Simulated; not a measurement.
## GaGeTe (layers cut from the bulk crystal): G0W0 under other settings

A base run on GaGeTe (layers cut from the bulk crystal), then changed inputs.

Program: an electronic-structure code. Level of theory: G0W0 on PBE, plane waves, PAW; PAW set soft_1. Results are calculated unless marked as measured.

In doubt: GW ran without a cut-off Coulomb interaction for the vacuum (step 4), so the values of those runs are not to be relied on.

## 1. The starting structure

The cell holds 6 atoms: 2 Te, 2 Ga and 2 Ge. Cell: a = 4.072 Å, b = 4.072 Å, c = 39.700 Å, α = 90.0°, β = 90.0°, γ = 120.0°. It derives from GaGeTe. Vacuum lies along c.

The structure was relaxed with PBE-D3(BJ). The runs that relaxed it are not among those shown. Spin-orbit coupling is left out unless a step names it. The Coulomb interaction is cut off across the vacuum.

## 2. The base run: 3×3×1 mesh, 315 empty bands, screening to 39 eV, PAW set soft_1 files

Now the one-shot GW correction: screening in the RPA, then the self-energy of the levels asked for. This step takes PAW set soft_1 files.

input.yaml

```yaml
crystal:
  lattice:
    - [4.0721207881, 0.0, 0.0]
    - [-2.0360603941, 3.5265600498, 0.0]
    - [0.0, 0.0, 39.7]
  atoms:
    - { symbol: Te, position: [0.8863649167, 0.7727298333, 0.396238935] }
    - { symbol: Ga, position: [0.21969825, 0.4393965, 0.4283536047] }
    - { symbol: Ge, position: [0.21969825, 0.4393965, 0.4898808998] }
    - { symbol: Ge, position: [0.5530315833, 0.1060631667, 0.5101191002] }
    - { symbol: Ga, position: [0.5530315833, 0.1060631667, 0.5716463953] }
    - { symbol: Te, position: [0.8863649167, 0.7727298333, 0.603761065] }
  periodic: [true, true, false]
kpoints:
  mp_grid: { grid: [3, 3, 1] }
hamiltonian:
  xc: pbe
  pseudopotentials: { kind: paw, paw: { folder: soft_1 } }
scf:
  occupations: { method: fixed }
gw:
  n_empty_bands: 315
  ecut_chi: 39.0
  qp_bands: [v2, c2]
  qp_kpoints: band_edges
  screening: { model: contour_deformation }
```

On the command line:

```
dft run input.yaml --threads 4 --pin off --max-ram 17510MiB --backend cpu --events-out ev --progress --plain --runs-dir out
```

Numbers of over 12 decimals in the logs are rounded to 6 here.

Log:

```text
Engine: dft, aarch64-unknown-linux-gnu
Pseudopotentials: kind: paw
Pseudopotential: Te, paw, valence charge 16, recommended cutoff 420 eV (normal), soft_1/Te.paw
Pseudopotential: Ga, paw, valence charge 13, recommended cutoff 420 eV (normal), soft_1/Ga.paw
Pseudopotential: Ge, paw, valence charge 14, recommended cutoff 420 eV (normal), soft_1/Ge.paw
Functional definition: PBE
  parameter kappa = 0.804
  parameter beta = 0.066725
  exchange = pbe_x(kappa = kappa, mu = beta*pi^2/3)
  correlation = pbe_c(beta = beta)
Crystal: 6 atoms, lattice volume = 570.115 Å³
Basis set: ecut = 420 eV, 11125 PW (Γ)
Bands: 52, of which v1, the nominal top of the filled ones, is band 43 counted from 1 (42 counted from 0)
Symmetry: 12 space group operations
Space group: P-3m1 (ITA 164), of the structure as read, at distance tolerance 8.3e-5 Å
k-points: 3 of 9
Non-local potential: Te, projectors of the file, l = 0: 2, l = 1: 2, l = 2: 2, l = 3: 1
Non-local potential: Ga, projectors of the file, l = 0: 2, l = 1: 2, l = 2: 3, l = 3: 1
Non-local potential: Ge, projectors of the file, l = 0: 2, l = 1: 2, l = 2: 3, l = 3: 1
PAW form: soft (Blöchl's): semilocal exchange-correlation on the pseudo side does not see the compensation charge
PAW one-centre angular grid: Te, 590 points (default); XC on 64 Gauss nodes
PAW one-centre angular grid: Ga, 590 points (default); XC on 64 Gauss nodes
PAW one-centre angular grid: Ge, 590 points (default); XC on 64 Gauss nodes
Initial density: superposition of atomic densities (neutral atoms: chi_scale 0, normalization atom)
Initial wavefunctions: pseudopotential atomic-orbital guess
Functional: x = pbe(κ = 0.804, μ = 0.219515), c = pbe(β = 0.066725)
iter 1 solved again at ethr=2.29e-3 eV; its pass at ethr=3.10e-3 eV (dr2=1.97e0 eV) is discarded
SCF iter   1: F=—  HF=-30117.003200 eV  |F-HF|=—  |Δ(HF+E_count)|=         —  Δρ=1.68e-2  dr2=1.95e0  ethr=2.29e-3  ⟨swp⟩=1.0  Hψ=736  notcnv=0  defer=20
preconditioner: auto → Resta (q_TF=auto, 1.991 Å⁻¹)  ε∞=1.7  [insulator: Δε(μ)=0.521 eV  Ē_g=12.662 eV  n_scr=90 (ndim 8)  ℏωp=10.5 eV  f_vac=0.693  ε∞_Penn≈1.7  vacuum switching on, ρ_ref=1.2e-2 e/Å³]
SCF iter   2: F=—  HF=-30116.842158 eV  |F-HF|=—  |Δ(HF+E_count)|=   1.61e-1  Δρ=9.60e-3  dr2=9.45e-1  ethr=2.27e-3  ⟨swp⟩=3.7  Hψ=316  notcnv=0  defer=20
SCF iter   3: F=—  HF=-30116.867579 eV  |F-HF|=—  |Δ(HF+E_count)|=   2.54e-2  Δρ=5.81e-3  dr2=9.87e-1  ethr=1.10e-3  ⟨swp⟩=3.7  Hψ=223  notcnv=0  defer=21
SCF iter   4: F=—  HF=-30116.753146 eV  |F-HF|=—  |Δ(HF+E_count)|=   1.14e-1  Δρ=1.26e-3  dr2=1.39e-2  ethr=1.10e-3  ⟨swp⟩=3.3  Hψ=209  notcnv=0  defer=21
SCF iter   5: F=—  HF=-30116.757238 eV  |F-HF|=—  |Δ(HF+E_count)|=   4.09e-3  Δρ=6.13e-4  dr2=2.05e-3  ethr=1.61e-5  ⟨swp⟩=3.7  Hψ=347  notcnv=0  defer=21
[...]
SCF 1 converged in 10 iterations: F = -30116.757717 eV  dr2 = 4.60e-8
[...]
NSCF: frozen V_eff on 3 k-points
G₀W₀ screening: q 1/3
[... further progress lines ...]
NSCF: frozen V_eff on 1 k-points
SCF converged after 10 iterations
Free energy (F): -30116.757717 eV
Harris-Foulkes:  -30116.757717 eV  (|F-HF|=5.72e-8)
Internal energy: -30116.757717 eV  (E = F + TS)
E sigma→0 (E₀):  -30116.757717 eV
Fermi energy:    -4.984142 eV
--- Per-component energies (eV) ---
  E_band       = -2046.903427
  E_kinetic    = 753.780349
  E_local      = -312389.773306  (includes V_loc(G=0)·N_el)
  E_nonlocal   = 381.954528
  E_hartree    = 155921.237562
  E_xc         = -513.093647
  E_vxc        = -443.559433  (∫ρ·V_xc dr)
  E_paw        = -17353.705901  (= ΣΔE_a)
  E_vpaw       = -2191.744455  (= ΣTr[D̂ρ^β])
  E_aug_tail   = -0.000189  (compensation charges beyond the density's cutoff)
  E_ewald      = 143082.842888
  E_smearing   = -0.000000  (= −TS)
  E_closure    = -0.000000  (closes the sum)
  Σ components = -30116.757717   (vs F -30116.757717, Δ=0.00e0)
--- Band table (eV) ---
  k-point 0: bands = [... 39 lower, -5.4691, -5.0037, -4.9841, -4.9841, -4.0313, -3.4133, -2.7934, -1.6955 (-1.6955°), ... 5 higher]
  k-point 1: bands = [... 39 lower, -6.6580, -6.5315, -6.0100, -5.7085, -3.5181, -3.0121, -2.5919, -2.1833, ... 5 higher]
  k-point 2: bands = [... 39 lower, -6.9219, -6.9219, -6.8235, -6.5104, -2.8047, -2.8047, -1.5516, -1.1973, ... 5 higher]
  ° read free of the cell's end (the report's vacuum.weakly_bound_levels)
--- G₀W₀: contour deformation, 7 samples at zero and on the imaginary axis and 1 off it, 9 q-points, 315 empty bands' worth ---
  eigenvalues of the whole cell's RPA ε∞ on this k-mesh (on a slab, of 1 + 4πα/V) = 1.2613, 15.9393, 15.9393; static W/v taken at q = 0 is 0.191276
  gw.qp_kpoints: band_edges: 2 of 3 stored k-points solved, in 1 pass; an edge of the gap read off the rows below is read off those points alone
    valence top: of the k-points left out ik 2 came nearest to being solved in a further pass, in band 43 (counted from 1, as in the quasiparticle table): it holds the edge there only if its correction is more favourable than any solved in that band by at least 1.433 eV; those differ by 0.093 eV
    conduction bottom: of the k-points left out ik 2 came nearest to being solved in a further pass, in band 45 (counted from 1, as in the quasiparticle table): it holds the edge there only if its correction is more favourable than any solved in that band by at least 0.916 eV; those differ by 0.221 eV
    ik  band        ε_KS         Σx   Σc(E_QP)       V_xc       Z   E_QP_lin       E_QP  E_QP is
     0    42     -4.9841   -15.9114     1.8743   -14.1079  0.7121    -4.9136    -4.9134  root
     0    43     -4.9841   -15.9114     1.8743   -14.1079  0.7121    -4.9136    -4.9134  root
     0    44     -4.0313   -10.0773    -3.4903   -14.0617  0.7167    -3.5190    -3.5372  root
     0    45     -3.4133    -9.6516    -3.5315   -13.5872  0.7166    -2.9984    -3.0092  root
     1    42     -6.0100   -15.7288     2.1145   -13.6222  0.7005    -6.0021    -6.0021  root
     1    43     -5.7085   -14.5375     1.5522   -13.1492  0.7110    -5.5459    -5.5446  root
     1    44     -3.5181    -9.1679    -3.2271   -12.6633  0.7215    -3.2457    -3.2497  root
     1    45     -3.0121    -7.8361    -3.6376   -11.6572  0.7164    -2.8269    -2.8286  root
```

The job ended after 41 s (4 threads of Arm Neoverse V1, shared host; peak memory 2.2 GiB; 2.6 min of CPU time).

This step gave:

```yaml
bands_summed: 358
plane_waves_in_the_screening_matrix: 305
q_points_in_the_mesh: 9
g0w0_gap_on_the_mesh: 1.376 eV
k_of_the_valence_top: 0, 0, 0
k_of_the_conduction_bottom: 0, 0, 0
starting_gap_on_the_mesh: 0.9529 eV
z_at_the_valence_top: 0.7121
z_at_the_conduction_bottom: 0.7167
least_direct_g0w0_gap_on_the_computed_points: 1.376 eV
```

The gap on the mesh goes from 0.95 eV to 1.38 eV, a correction of +0.42 eV. Between the two edge states, bare exchange in place of the xc potential would open the gap by 5.79 eV, and correlation takes back 5.36 eV.

## 3. Variant: taller cell

The cell differs from the one that the last finished run ended in (c 39.700 → 51.700 Å).

input.yaml

```yaml
crystal:
  lattice:
    - [4.0721207881, 0.0, 0.0]
    - [-2.0360603941, 3.5265600498, 0.0]
    - [0.0, 0.0, 51.7]
  atoms:
    - { symbol: Te, position: [0.8863649167, 0.7727298333, 0.4203227412] }
    - { symbol: Ga, position: [0.21969825, 0.4393965, 0.4449833289] }
    - { symbol: Ge, position: [0.21969825, 0.4393965, 0.4922296271] }
    - { symbol: Ge, position: [0.5530315833, 0.1060631667, 0.5077703729] }
    - { symbol: Ga, position: [0.5530315833, 0.1060631667, 0.5550166711] }
    - { symbol: Te, position: [0.8863649167, 0.7727298333, 0.5796772588] }
  periodic: [true, true, false]
kpoints:
  mp_grid: { grid: [3, 3, 1] }
hamiltonian:
  xc: pbe
  pseudopotentials: { kind: paw, paw: { folder: soft_1 } }
scf:
  occupations: { method: fixed }
gw:
  n_empty_bands: 410
  ecut_chi: 39.0
  qp_bands: [v2, c2]
  qp_kpoints: band_edges
  screening: { model: contour_deformation }
```

Log:

```text
[...]
Crystal: 6 atoms, lattice volume = 742.442 Å³
Basis set: ecut = 420 eV, 14513 PW (Γ)
Bands: 52, of which v1, the nominal top of the filled ones, is band 43 counted from 1 (42 counted from 0)
[... 1 set-up line as in the run before ...]
[...]
k-points: 3 of 9
[...]
SCF iter  10: F=-30116.757714 eV  HF=-30116.757714 eV  |F-HF|=4.58e-8  |Δ(HF+E_count)|=   1.91e-7  Δρ=2.69e-6  dr2=4.14e-8  ethr=1.16e-10  ⟨swp⟩=22.7  Hψ=912  notcnv=0
SCF 1 converged in 10 iterations: F = -30116.757714 eV  dr2 = 4.14e-8
[...]
NSCF: frozen V_eff on 3 k-points
G₀W₀ screening: q 1/3
[... further progress lines ...]
[...]
SCF converged after 10 iterations
Free energy (F): -30116.757714 eV
[...]
Internal energy: -30116.757714 eV  (E = F + TS)
E sigma→0 (E₀):  -30116.757714 eV
Fermi energy:    -4.984051 eV
[...]
--- Band table (eV) ---
  k-point 0: bands = [... 39 lower, -5.4691, -5.0036, -4.9841, -4.9841, -4.0312, -3.4133, -2.7933, -1.6954 (-1.6954°), ... 5 higher]
  k-point 1: bands = [... 39 lower, -6.6579, -6.5314, -6.0099, -5.7084, -3.5180, -3.0120, -2.5918, -2.1832, ... 5 higher]
  k-point 2: bands = [... 39 lower, -6.9218, -6.9218, -6.8234, -6.5103, -2.8046, -2.8046, -1.5516, -1.1972, ... 5 higher]
  ° read free of the cell's end (the report's vacuum.weakly_bound_levels)
[...]
0    42     -4.9841   -15.9113     1.8741   -14.1078  0.7122    -4.9137    -4.9134  root
     0    43     -4.9841   -15.9113     1.8741   -14.1078  0.7122    -4.9137    -4.9134  root
     0    44     -4.0312   -10.0774    -3.4916   -14.0618  0.7167    -3.5202    -3.5383  root
     0    45     -3.4133    -9.6517    -3.5334   -13.5873  0.7166    -3.0003    -3.0110  root
     1    42     -6.0099   -15.7288     2.1143   -13.6222  0.7006    -6.0021    -6.0021  root
     1    43     -5.7084   -14.5375     1.5507   -13.1492  0.7111    -5.5473    -5.5460  root
     1    44     -3.5180    -9.1679    -3.2284   -12.6633  0.7215    -3.2470    -3.2510  root
     1    45     -3.0120    -7.8361    -3.6391   -11.6572  0.7164    -2.8284    -2.8301  root
```

Wall time 71 s (4 threads); peak memory 3.4 GiB; 4.6 min of CPU time.

The G0W0 gap on the mesh is 1.375 eV.

Against the base:

| setting | base | variant |
| --- | --- | --- |
| empty bands | 315 | 410 |
| cell height (Å) | 39.7 | 51.7 |

| quantity | variant | base |
| --- | --- | --- |
| starting gap on the mesh | 0.953 | 0.953 |
| G0W0 gap on the mesh | 1.375 | 1.376 |
| least direct G0W0 gap on the computed points | 1.375 | 1.376 |
| Z at the valence top | 0.712 | 0.712 |
| Z at the conduction bottom | 0.717 | 0.717 |

## 4. Variant: repeated sheets, Coulomb interaction not cut

The cell differs from the one that the last finished run ended in (c 51.700 → 24.200 Å).

input.yaml

```yaml
crystal:
  lattice:
    - [4.0721207881, 0.0, 0.0]
    - [-2.0360603941, 3.5265600498, 0.0]
    - [0.0, 0.0, 24.2]
  atoms:
    - { symbol: Te, position: [0.8863649167, 0.7727298333, 0.3297804016] }
    - { symbol: Ga, position: [0.21969825, 0.4393965, 0.3824643845] }
    - { symbol: Ge, position: [0.21969825, 0.4393965, 0.4833996579] }
    - { symbol: Ge, position: [0.5530315833, 0.1060631667, 0.5166003421] }
    - { symbol: Ga, position: [0.5530315833, 0.1060631667, 0.6175356155] }
    - { symbol: Te, position: [0.8863649167, 0.7727298333, 0.6702195984] }
  periodic: [true, true, true]
kpoints:
  mp_grid: { grid: [3, 3, 1] }
hamiltonian:
  xc: pbe
  pseudopotentials: { kind: paw, paw: { folder: soft_1 } }
scf:
  occupations: { method: fixed }
gw:
  n_empty_bands: 192
  ecut_chi: 39.0
  qp_bands: [v2, c2]
  qp_kpoints: band_edges
  screening: { model: contour_deformation }
```

Log:

```text
[...]
Crystal: 6 atoms, lattice volume = 347.526 Å³
Basis set: ecut = 420 eV, 6777 PW (Γ)
Bands: 52, of which v1, the nominal top of the filled ones, is band 43 counted from 1 (42 counted from 0)
[... 1 set-up line as in the run before ...]
[...]
k-points: 3 of 9
[...]
SCF iter   9: F=-30116.757752 eV  HF=-30116.757752 eV  |F-HF|=1.47e-8  |Δ(HF+E_count)|=   2.11e-7  Δρ=2.23e-6  dr2=1.05e-8  ethr=1.16e-10  ⟨swp⟩=14.0  Hψ=738  notcnv=0
SCF 1 converged in 9 iterations: F = -30116.757752 eV  dr2 = 1.05e-8
[...]
G₀W₀ screening: q 1/3
[... further progress lines ...]
[...]
SCF converged after 9 iterations
Free energy (F): -30116.757752 eV
[...]
Internal energy: -30116.757752 eV  (E = F + TS)
E sigma→0 (E₀):  -30116.757752 eV
Fermi energy:    0.833442 eV
[...]
--- Band table (eV) ---
  k-point 0: bands = [... 39 lower, 0.3485, 0.8139, 0.8334, 0.8334, 1.7863, 2.4042, 3.0242, 4.1220, ... 5 higher]
  k-point 1: bands = [... 39 lower, -0.8404, -0.7139, -0.1924, 0.1091, 2.2995, 2.8055, 3.2257, 3.6343, ... 5 higher]
  k-point 2: bands = [... 39 lower, -1.1043, -1.1043, -1.0059, -0.6928, 3.0129, 3.0129, 4.2659, 4.6203, ... 5 higher]
[...]
bands read: the sum over 235 bands ends inside a degenerate multiplet in 1 slot, whose members it reads at an even weight; the widest, k=2: bands 235 to 236 (counted from 1) at 1/2 each
[...]
0    42      0.8334   -15.9717     1.9609   -14.1079  0.7226     0.9300     0.9305  root
     0    43      0.8334   -15.9717     1.9609   -14.1079  0.7226     0.9300     0.9305  root
     0    44      1.7863    -9.9852    -3.4924   -14.0617  0.7272     2.3952     2.3704  root
     0    45      2.4042    -9.4505    -3.5773   -13.5873  0.7267     2.9795     2.9638  root
     1    42     -0.1924   -15.7933     2.1951   -13.6222  0.7116    -0.1684    -0.1684  root
     1    43      0.1091   -14.7894     1.6932   -13.1491  0.7210     0.1619     0.1621  root
     1    44      2.2995    -8.9714    -3.2755   -12.6633  0.7321     2.7251     2.7159  root
     1    45      2.8055    -7.7736    -3.6326   -11.6572  0.7276     3.0598     3.0564  root
```

It took 13 s on 4 threads; peak memory 1.1 GiB.

Against the base:

| setting | base | variant |
| --- | --- | --- |
| empty bands | 315 | 192 |
| cell height (Å) | 39.7 | 24.2 |
| Coulomb cut-off | across the vacuum | none |

| quantity | variant | base |
| --- | --- | --- |
| starting gap on the mesh | 0.953 | 0.953 |
| G0W0 gap on the mesh | 1.440 | 1.376 |
| least direct G0W0 gap on the computed points | 1.440 | 1.376 |
| Z at the valence top | 0.723 | 0.712 |
| Z at the conduction bottom | 0.727 | 0.717 |

## 5. Summary of results

- base: 1.38 eV, 41 s
- taller cell: 1.38 eV, 71 s
- repeated sheets, Coulomb interaction not cut: 1.44 eV, 13 s

**Reading.** Taller cell: the gap moves by −0.001 eV. The variant differs from the base in empty bands and cell height together, so the change can't be laid to one of them. Repeated sheets, Coulomb interaction not cut: the gap moves by +0.06 eV and the time by a factor of 0.32; such settings are too crude to quote. The variant differs from the base in empty bands, cell height and Coulomb cut-off together, so the change can't be laid to one of them. All runs here use a coarse mesh and modest cutoffs; they test settings and are not final values. Mesh or cutoff lie under what a gap needs, so these runs test behaviour and cost; their gaps are not to be quoted. The mesh in the plane is coarse for a sheet; gap and any exciton binding can still move on denser ones. The many-body steps are scalar-relativistic: spin-orbit coupling is not in them.

[Paths, hosts, dates, memory and timing lines, banners, echoed tables and standing remarks are left out of the program output.]

[Logs are printed without paths, hosts, clocks, repeated set-up lines and the standing remarks that a program may print on its own settings, such as how far it seeks lower states.]

[Runs of the session that timed out or met a known fault of the program may be left out.]

[Cells called generated may have been cut or substituted from an entry of the Crystallography Open Database or the Materials Project.]

[Hosts, paths, dates, database ids (printed as entryN), source tags and the programs' standing remarks are cut or masked in the printed files.]
